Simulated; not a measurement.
# V_C (site 1) (−2) in a 108-atom cell of SiC (P6_3mc), part 2 of 2

How does the lattice of SiC (P6_3mc) respond to V_C (site 1) at charge −2, and which states lie at the filling edge? The model is a cell of 108 host atoms with 1 C taken out.

Plane-wave PAW DFT, r2SCAN; relaxation and single points of a defect supercell at fixed charge in a uniform background.

So far. Step 2 (Relaxation, r2SCAN): Among the atoms that came to bonding distance: Si53–Si51 2.53 Å (from 3.04); Si100–Si51 2.52 Å (from 3.04).

## (3) Single point on the relaxed structure

Level of this step: plane-wave PAW DFT, r2SCAN; single point of a charged defect supercell on the structure relaxed with r2SCAN; PAW set soft_1.

The relaxed structure is kept and the sampling changed to a 2×2×2 shifted mesh. This run also reports how far each state near the gap is spread.

The sampling is now a 2×2×2 shifted mesh.

File qm2.point/input.yaml:

```yaml
crystal:
  checkpoint: "../qm2.relax.run"
  host: checkpoint
total_charge: -2
basis:
  ecutwfc: 500
  xc_grid: 2
hamiltonian:
  xc: r2scan
  pseudopotentials: { kind: paw, paw: { folder: soft_1 } }
kpoints:
  mp_grid: { grid: [2, 2, 2], shift: [0.5, 0.5, 0.5] }
scf:
  occupations: { method: fermi_dirac, width: 0.01 }
  max_iter: 80
output:
  forces: true
  eigenvalues: true
  charged_corrections:
    epsilon: [7.09, 7.09, 7.35]
    static_epsilon: [10.43, 10.43, 10.95]
    defect_position: [0.555556, 0.444444, 0.541528]
  eigenstates: { localisation: true }
  populations: true
  band_densities: [{ bands: [v1, v1] }, { bands: [c1, c1] }]
  write_density: true
  write_potential: true
  volumetric_format: npy
checkpoint:
  read: "../qm2.relax.run"
  write: "../qm2.point.run"
  compress: false
  write_wavefunctions: false
  write_every: 100000
```

Started as:

```console
$ dft run input.yaml --threads 4 --pin off --max-ram 15073MiB --backend cpu --events-out ev --progress --plain --runs-dir out
```

Numbers of over 12 decimals in the logs are rounded to 6 here.

Log:

```text
[...]
crystal.checkpoint: the structure is that of <dir>, a `relax` run, at its step 13: its result, under r2scan at a charge of -2 e; 107 atoms read, 0 with a starting moment; crystal.structure_sha256 for this input is
[...]
Crystal: 107 atoms, lattice volume = 1066.620 Å³
Basis set: ecut = 500 eV, 27187 PW (Γ), exchange–correlation on 144×144×240 points (8 copies of the dense FFT grid, shifted against one another)
Bands: 322, of which v1, the nominal top of the filled ones, is band 215 counted from 1 (214 counted from 0)
Symmetry: 1 space group operations
[...]
k-points: 4 of 8 (time reversal used)
[...]
SCF iter   6: F=-47849.479600 eV  HF=-47849.479600 eV  |F-HF|=1.81e-9  |Δ(HF+E_count)|=   4.55e-7  Δρ=2.77e-6  dr2=8.41e-8  dr2_τ=4.57e-9  ethr=2.33e-11  ⟨swp⟩=12.8  Hψ=10913  notcnv=0
SCF 1 converged in 6 iterations: F = -47849.479600 eV  dr2 = 8.41e-8
[...]
SCF converged after 6 iterations
Free energy (F): -47849.479600 eV
[...]
Internal energy: -47849.479600 eV  (E = F + TS)
E sigma→0 (E₀):  -47849.479600 eV
Entropy (-TS):   -0.000000 eV (-0.000 meV/atom)
Fermi energy:    12.252128 eV
[...]
--- Forces (eV/Å), atoms counted from 1 ---
  atom   1  Si     0.05153230    -0.02457660     0.04571070
  atom   2  Si    -0.03438754     0.04647503     0.03127602
  [... 42 atoms left out ...]
  atom  45  C     -0.04748176    -0.03050064    -0.03025594
  [... 1 atom left out ...]
  atom  47  C     -0.02523875     0.00806476     0.00016667
  [... 3 atoms left out ...]
  atom  51  Si    -0.06767390     0.04166018     0.00601087
  [... 1 atom left out ...]
  atom  53  Si    -0.08995532    -0.14458012     0.04646974
  [... 2 atoms left out ...]
  atom  56  C      0.06072876    -0.05400306    -0.06090285
  [... 31 atoms left out ...]
  atom  88  Si     0.06309386    -0.07182121    -0.01918697
  [... 3 atoms left out ...]
  atom  92  C      0.04598120     0.04425114    -0.01635152
  [... 1 atom left out ...]
  atom  94  C     -0.01394822     0.01942402    -0.01425183
  [... 5 atoms left out ...]
  atom 100  Si     0.06024811     0.16263329     0.07624268
  [... 2 atoms left out ...]
  atom 103  C      0.09483582    -0.06091941    -0.05504507
  [... 4 atoms left out ...]
  max |Σ_I F_I| component: 2.77e-2 eV/Å
[...]
F Makov-Payne    = n/a  (the rows are of the electrons' constant alone; dft place-levels tells what screens the charge)
[...]
--- Band table (eV) ---
[...]
[... further k-points left out ...]
--- Löwdin populations: 107 sites ---
  site symbol       q [e]
     0     Si      2.9173
     1     Si      2.9226
  [... 42 atoms left out ...]
    44      C      4.9854
  [... 1 atom left out ...]
    46      C      4.9826
  [... 3 atoms left out ...]
    50     Si      3.3486
  [... 1 atom left out ...]
    52     Si      3.3867
  [... 2 atoms left out ...]
    55      C      4.9815
  [... 31 atoms left out ...]
    87     Si      3.4298
  [... 3 atoms left out ...]
    91      C      4.9871
  [... 1 atom left out ...]
    93      C      4.9851
  [... 5 atoms left out ...]
    99     Si      3.3787
  [... 2 atoms left out ...]
   102      C      4.9824
  [... 4 atoms left out ...]
  spilling = 0.010780 (of n_electrons = 430.000000)
--- Band densities, each state counted as filled ---
  window                                       electrons  max residual (eV)  cut levels
  bands: [v1, v1]                               2.000000             3.4e-9           0
  bands: [c1, c1]                               2.000000             4.8e-4           0
```

Wall time 3.1 min (4 threads of Arm Neoverse V2, shared host); peak memory 7.6 GiB; 12 min of CPU time.

Under r2SCAN at a 2×2×2 shifted mesh the largest force component on this structure is 0.16 eV/Å, so it isn't at rest in these settings.

States next to the filling edge at the first k-point, on the run's own zero (eigenstates.tsv). The participation number counts the atoms that a state is spread over, of 107; bands count from 0.

| spin | band | energy (eV) | occupation | participation | largest share on | share |
| --- | --- | --- | --- | --- | --- | --- |
| both | 209 | 9.376 | 2.00 | 57.8 | C57 | 0.06 |
| both | 210 | 9.407 | 2.00 | 72.1 | C70 | 0.03 |
| both | 211 | 9.511 | 2.00 | 50.7 | C11 | 0.05 |
| both | 212 | 9.594 | 2.00 | 74.5 | C92 | 0.02 |
| both | 213 | 11.471 | 2.00 | 12.3 | Si53 | 0.17 |
| both | 214 | 11.704 | 2.00 | 12.4 | Si88 | 0.20 |
| both | 215 | 12.614 | 0.00 | 67.5 | Si53 | 0.04 |
| both | 216 | 12.729 | 0.00 | 72.3 | Si28 | 0.02 |
| both | 217 | 12.889 | 0.00 | 69.3 | Si51 | 0.05 |
| both | 218 | 13.111 | 0.00 | 66.3 | Si51 | 0.04 |
| both | 219 | 13.294 | 0.00 | 99.6 | Si1 | 0.02 |

Under r2SCAN at the first k-point of a 2×2×2 shifted mesh, the highest filled state is spread over 12 of 107 atoms, and the lowest empty one, 0.91 eV above it, is spread over 68 of 107 atoms.

Valence electrons by atom (Löwdin), nearest atoms first, with the excess over far atoms of the same element, which can also hold differences between inequivalent host sites (the log counts sites from 0):

```csv
atom,distance from the centre (Å),electrons,excess
Si51,1.59,3.349,0.420
Si100,1.67,3.379,0.450
Si53,1.68,3.387,0.458
Si88,1.73,3.430,0.501
C45,2.96,4.985,-0.025
C103,2.96,4.982,-0.029
C56,2.96,4.981,-0.029
C92,2.96,4.987,-0.024
```

Smooth density of the highest filled band in the ac plane at fractional y = 0.444, through the centre, with atoms of Si and C within 0.45 Å of it.

Values in Å⁻³, 13 rows by 16 columns, each cell a mean:
```
0.000 0.000 0.000 0.000 0.000 0.000 0.000 0.000 0.000 0.000 0.000 0.000 0.000 0.000 0.000 0.000
0.000 0.000 0.000 0.000 0.000 0.000 0.000 0.000 0.000 0.000 0.000 0.000 0.000 0.000 0.000 0.000
0.000 0.000 0.000 0.000 0.001 0.001 0.000 0.000 0.001 0.000 0.000 0.000 0.001 0.001 0.001 0.000
0.001 0.000 0.000 0.001 0.001 0.001 0.004 0.005 0.004 0.002 0.005 0.004 0.001 0.001 0.001 0.000
0.001 0.000 0.000 0.001 0.001 0.003 0.012 0.027 0.017 0.006 0.003 0.003 0.002 0.001 0.000 0.001
0.006 0.006 0.010 0.013 0.020 0.006 0.033 0.062 0.033 0.011 0.018 0.013 0.003 0.014 0.010 0.011
0.007 0.008 0.010 0.007 0.012 0.003 0.008 0.016 0.012 0.036 0.073 0.046 0.006 0.010 0.008 0.008
0.000 0.001 0.000 0.000 0.000 0.001 0.002 0.001 0.003 0.008 0.010 0.005 0.002 0.001 0.001 0.000
0.001 0.000 0.001 0.000 0.001 0.001 0.001 0.001 0.001 0.001 0.003 0.002 0.001 0.001 0.000 0.001
0.000 0.000 0.001 0.001 0.001 0.000 0.000 0.000 0.000 0.000 0.000 0.000 0.000 0.001 0.001 0.001
0.000 0.000 0.000 0.001 0.000 0.000 0.000 0.000 0.000 0.001 0.000 0.000 0.000 0.001 0.001 0.001
0.000 0.000 0.000 0.000 0.000 0.000 0.000 0.000 0.000 0.000 0.000 0.000 0.000 0.000 0.000 0.000
0.000 0.000 0.000 0.000 0.000 0.000 0.000 0.000 0.000 0.000 0.000 0.000 0.000 0.000 0.000 0.000
```
Columns run along a (9.1 Å), rows up along c (14.9 Å). Atoms in or near the plane, at fractional coordinates: Si at (0.22, 0.34), Si at (0.22, 0.67), C at (0.22, 0.21), C at (0.22, 0.54), Si at (0.56, 0.34), Si at (0.54, 0.65), C at (0.56, 0.21), Si at (0.89, 0.33), Si at (0.88, 0.66), C at (0.89, 0.21), C at (0.89, 0.54).

Smooth density of the lowest empty band in the ac plane at fractional y = 0.444, through the centre, with atoms of Si and C within 0.45 Å of it.

Ten steps, logarithmic in the rise over the least value, from '_' (0.01 × 1e-2 Å⁻³) to '@' (2.52 × 1e-2 Å⁻³), each cell a mean:
```
++--==++++++++++==::==**######****==::++******##**
--::..::----====--::--==++++++++==--::--====++++==
......______........__............................
::::............::::--::..........::::::::::......
::....::::------::::::::::::::::::::::--======----
..__..::--------::........::------....::--======--
______..::----::..__......--====++==--::--====--..
::::..............::::::::------------::........::
======--::..::------======++##%%##**==::....::--==
========--::----::----==++##@@@@@@%%**==..::::::--
++++++++++++**==::++****++==##%%@@@@##--++##****++
******++++++++--==##@@@@%%**==++##%%**--**%%####**
++++==::..::::..--##%%@@@@##**==++****==--==------
====::..::----------++******++==--====----------==
--....--========----::::--==++==--::..::--==++++==
....--====--::::::::--====::::----::::--==----::::
----======::::========++++--::::----==++++==::::--
--======++==--============--::::----==++++==------
::::--++******++====--==++**==--::::--==++++****++
++++++====++****++==----**####**++++++==--++**##**
**##**++::::--++++**++==----====**####++--..--==++
++**++==..__..--======--..__..--++++**==::____::==
--------::::----==--::::::------======--::::------
++--++++++++++++==--==**********++----++**********
```
Columns run along a (9.1 Å), rows up along c (14.9 Å). Atoms in or near the plane, at fractional coordinates: Si at (0.22, 0.34), Si at (0.22, 0.67), C at (0.22, 0.21), C at (0.22, 0.54), Si at (0.56, 0.34), Si at (0.54, 0.65), C at (0.56, 0.21), Si at (0.89, 0.33), Si at (0.88, 0.66), C at (0.89, 0.21), C at (0.89, 0.54).

Valence density in the ac plane at fractional y = 0.444, through the centre, with atoms of Si and C within 0.45 Å of it. It is the smooth field of the valence electrons, not physical close to the nuclei.

Ten even steps from '_' (0.1 e/Å³) to '@' (1.7 e/Å³), each cell a mean:
```
......__________........________........__________
......____________....____________......__________
::----..________::----::________..----::..______..
--==--::______..::====::..______::====--..______..
..::....________........________....::..__________
......__________......____________......__________
::::::::........::::::....____....::::::..........
::::::::..__..::::::::::......::::::::--::..__..::
..__......................____....................
______..--**++::..__..::::::....________::==**==::
......--##@@@@**::....................::==%%@@%%==
::..::--**%%%%++::........__....::::::::==##%%##==
......................________..............::....
......____________......________........__________
::::::::......::::::::::........::::::::........::
::::::::..____::::::::::::____..::::::::::..__..::
..__..............____............................
______..--**++--..____..::++++--..______::==**==::
......--##@@@@**::....::**@@@@##--......==%%@@%%==
::..::--**%%%%++--....--++%%%%**--::..::==##%%##==
............................................::....
......____________....____________......__________
::----..________::----::________..----::..______..
--==--::______..::====::..______::--==--..______..
```
Columns run along a (9.1 Å), rows up along c (14.9 Å). Atoms in or near the plane, at fractional coordinates: Si at (0.22, 0.34), Si at (0.22, 0.67), C at (0.22, 0.21), C at (0.22, 0.54), Si at (0.56, 0.34), Si at (0.54, 0.65), C at (0.56, 0.21), Si at (0.89, 0.33), Si at (0.88, 0.66), C at (0.89, 0.21), C at (0.89, 0.54).

From the caveats of place-levels on the r2SCAN run of this state at a 2×2×2 shifted mesh, each cut to its opening words:

- charge −2: it parts from the run at its places by a charge that spreads by about 1.5 Å along one vector (1.4 Å or more is wide), by its potential at epsilon [7.09, 7.09, [...]
- charge −2: its sublattices stand up to 0.0435 Å off the host's, which by the two runs' forces adds about -0.01 eV to its energy against the host's, and moves the band [...]

## (4) Summary of results

```json
{
 "charge": "−2",
 "total moment": "none, the run has no spin polarisation",
 "energy over the lowest state of this charge, uncorrected": "0.05 eV",
 "energy gained in the first finished relaxation of this state as set up": "5.07 eV, from the randomly displaced start",
 "largest displacement from the ideal sites": "0.35 Å",
 "atoms nearest to the centre": "Si 1.59, Si 1.67, Si 1.68, Si 1.73, C 2.96, C 2.96, C 2.96, C 2.96, C 3.01, C 3.01 Å",
 "highest filled state at the first k-point": "spread over 12 of 107 atoms",
 "lowest empty state at the first k-point": "0.91 eV above it, spread over 68 of 107 atoms"
}
```

What this shows: At charge −2 the cell relaxes by 5.07 eV from its start (a figure that depends in part on that start) in its first finished relaxation; after the last one (r2SCAN) atoms stand up to 0.35 Å from the ideal sites; at the first k-point the highest filled state is spread over 12 of 107 atoms and the lowest empty one lies 0.91 eV above it. place-levels (r2SCAN) holds charge −2 at 2 μB (lowest) and 0 μB (0.06 eV over the lowest), and puts (−1/−2) at 2.55 eV (with band filling) above the valence top, with a gap of 2.37 eV. Another run of this charge, with another spin or start, lies 0.05 eV lower under r2SCAN at a 2×2×2 shifted mesh, a margin that sampling or further relaxation can turn. The energy fell by 5.066 eV from the randomly displaced start; against the sites as typed, Si51 ends farthest off, by 0.35 Å, once the mean shift is taken out. Keep in mind: r2SCAN makes the gap too small and tends to spread out bound carriers; force components of up to 0.16 eV/Å remain in a run at the final settings.

[Logs are printed without paths, hosts, clocks, repeated set-up lines and the standing remarks that a program may print on its own settings, such as how far it seeks lower states.]

[Hosts, paths, dates, database ids (printed as entryN), source tags and the programs' standing remarks are cut or masked in the printed files.]

[A defect's name tells the site on which it was built; relaxed atoms can leave that site.]

[For some hosts the program warned that the k-mesh of the response run may be too coarse for force constants and the static dielectric constant; such warnings are not shown here.]
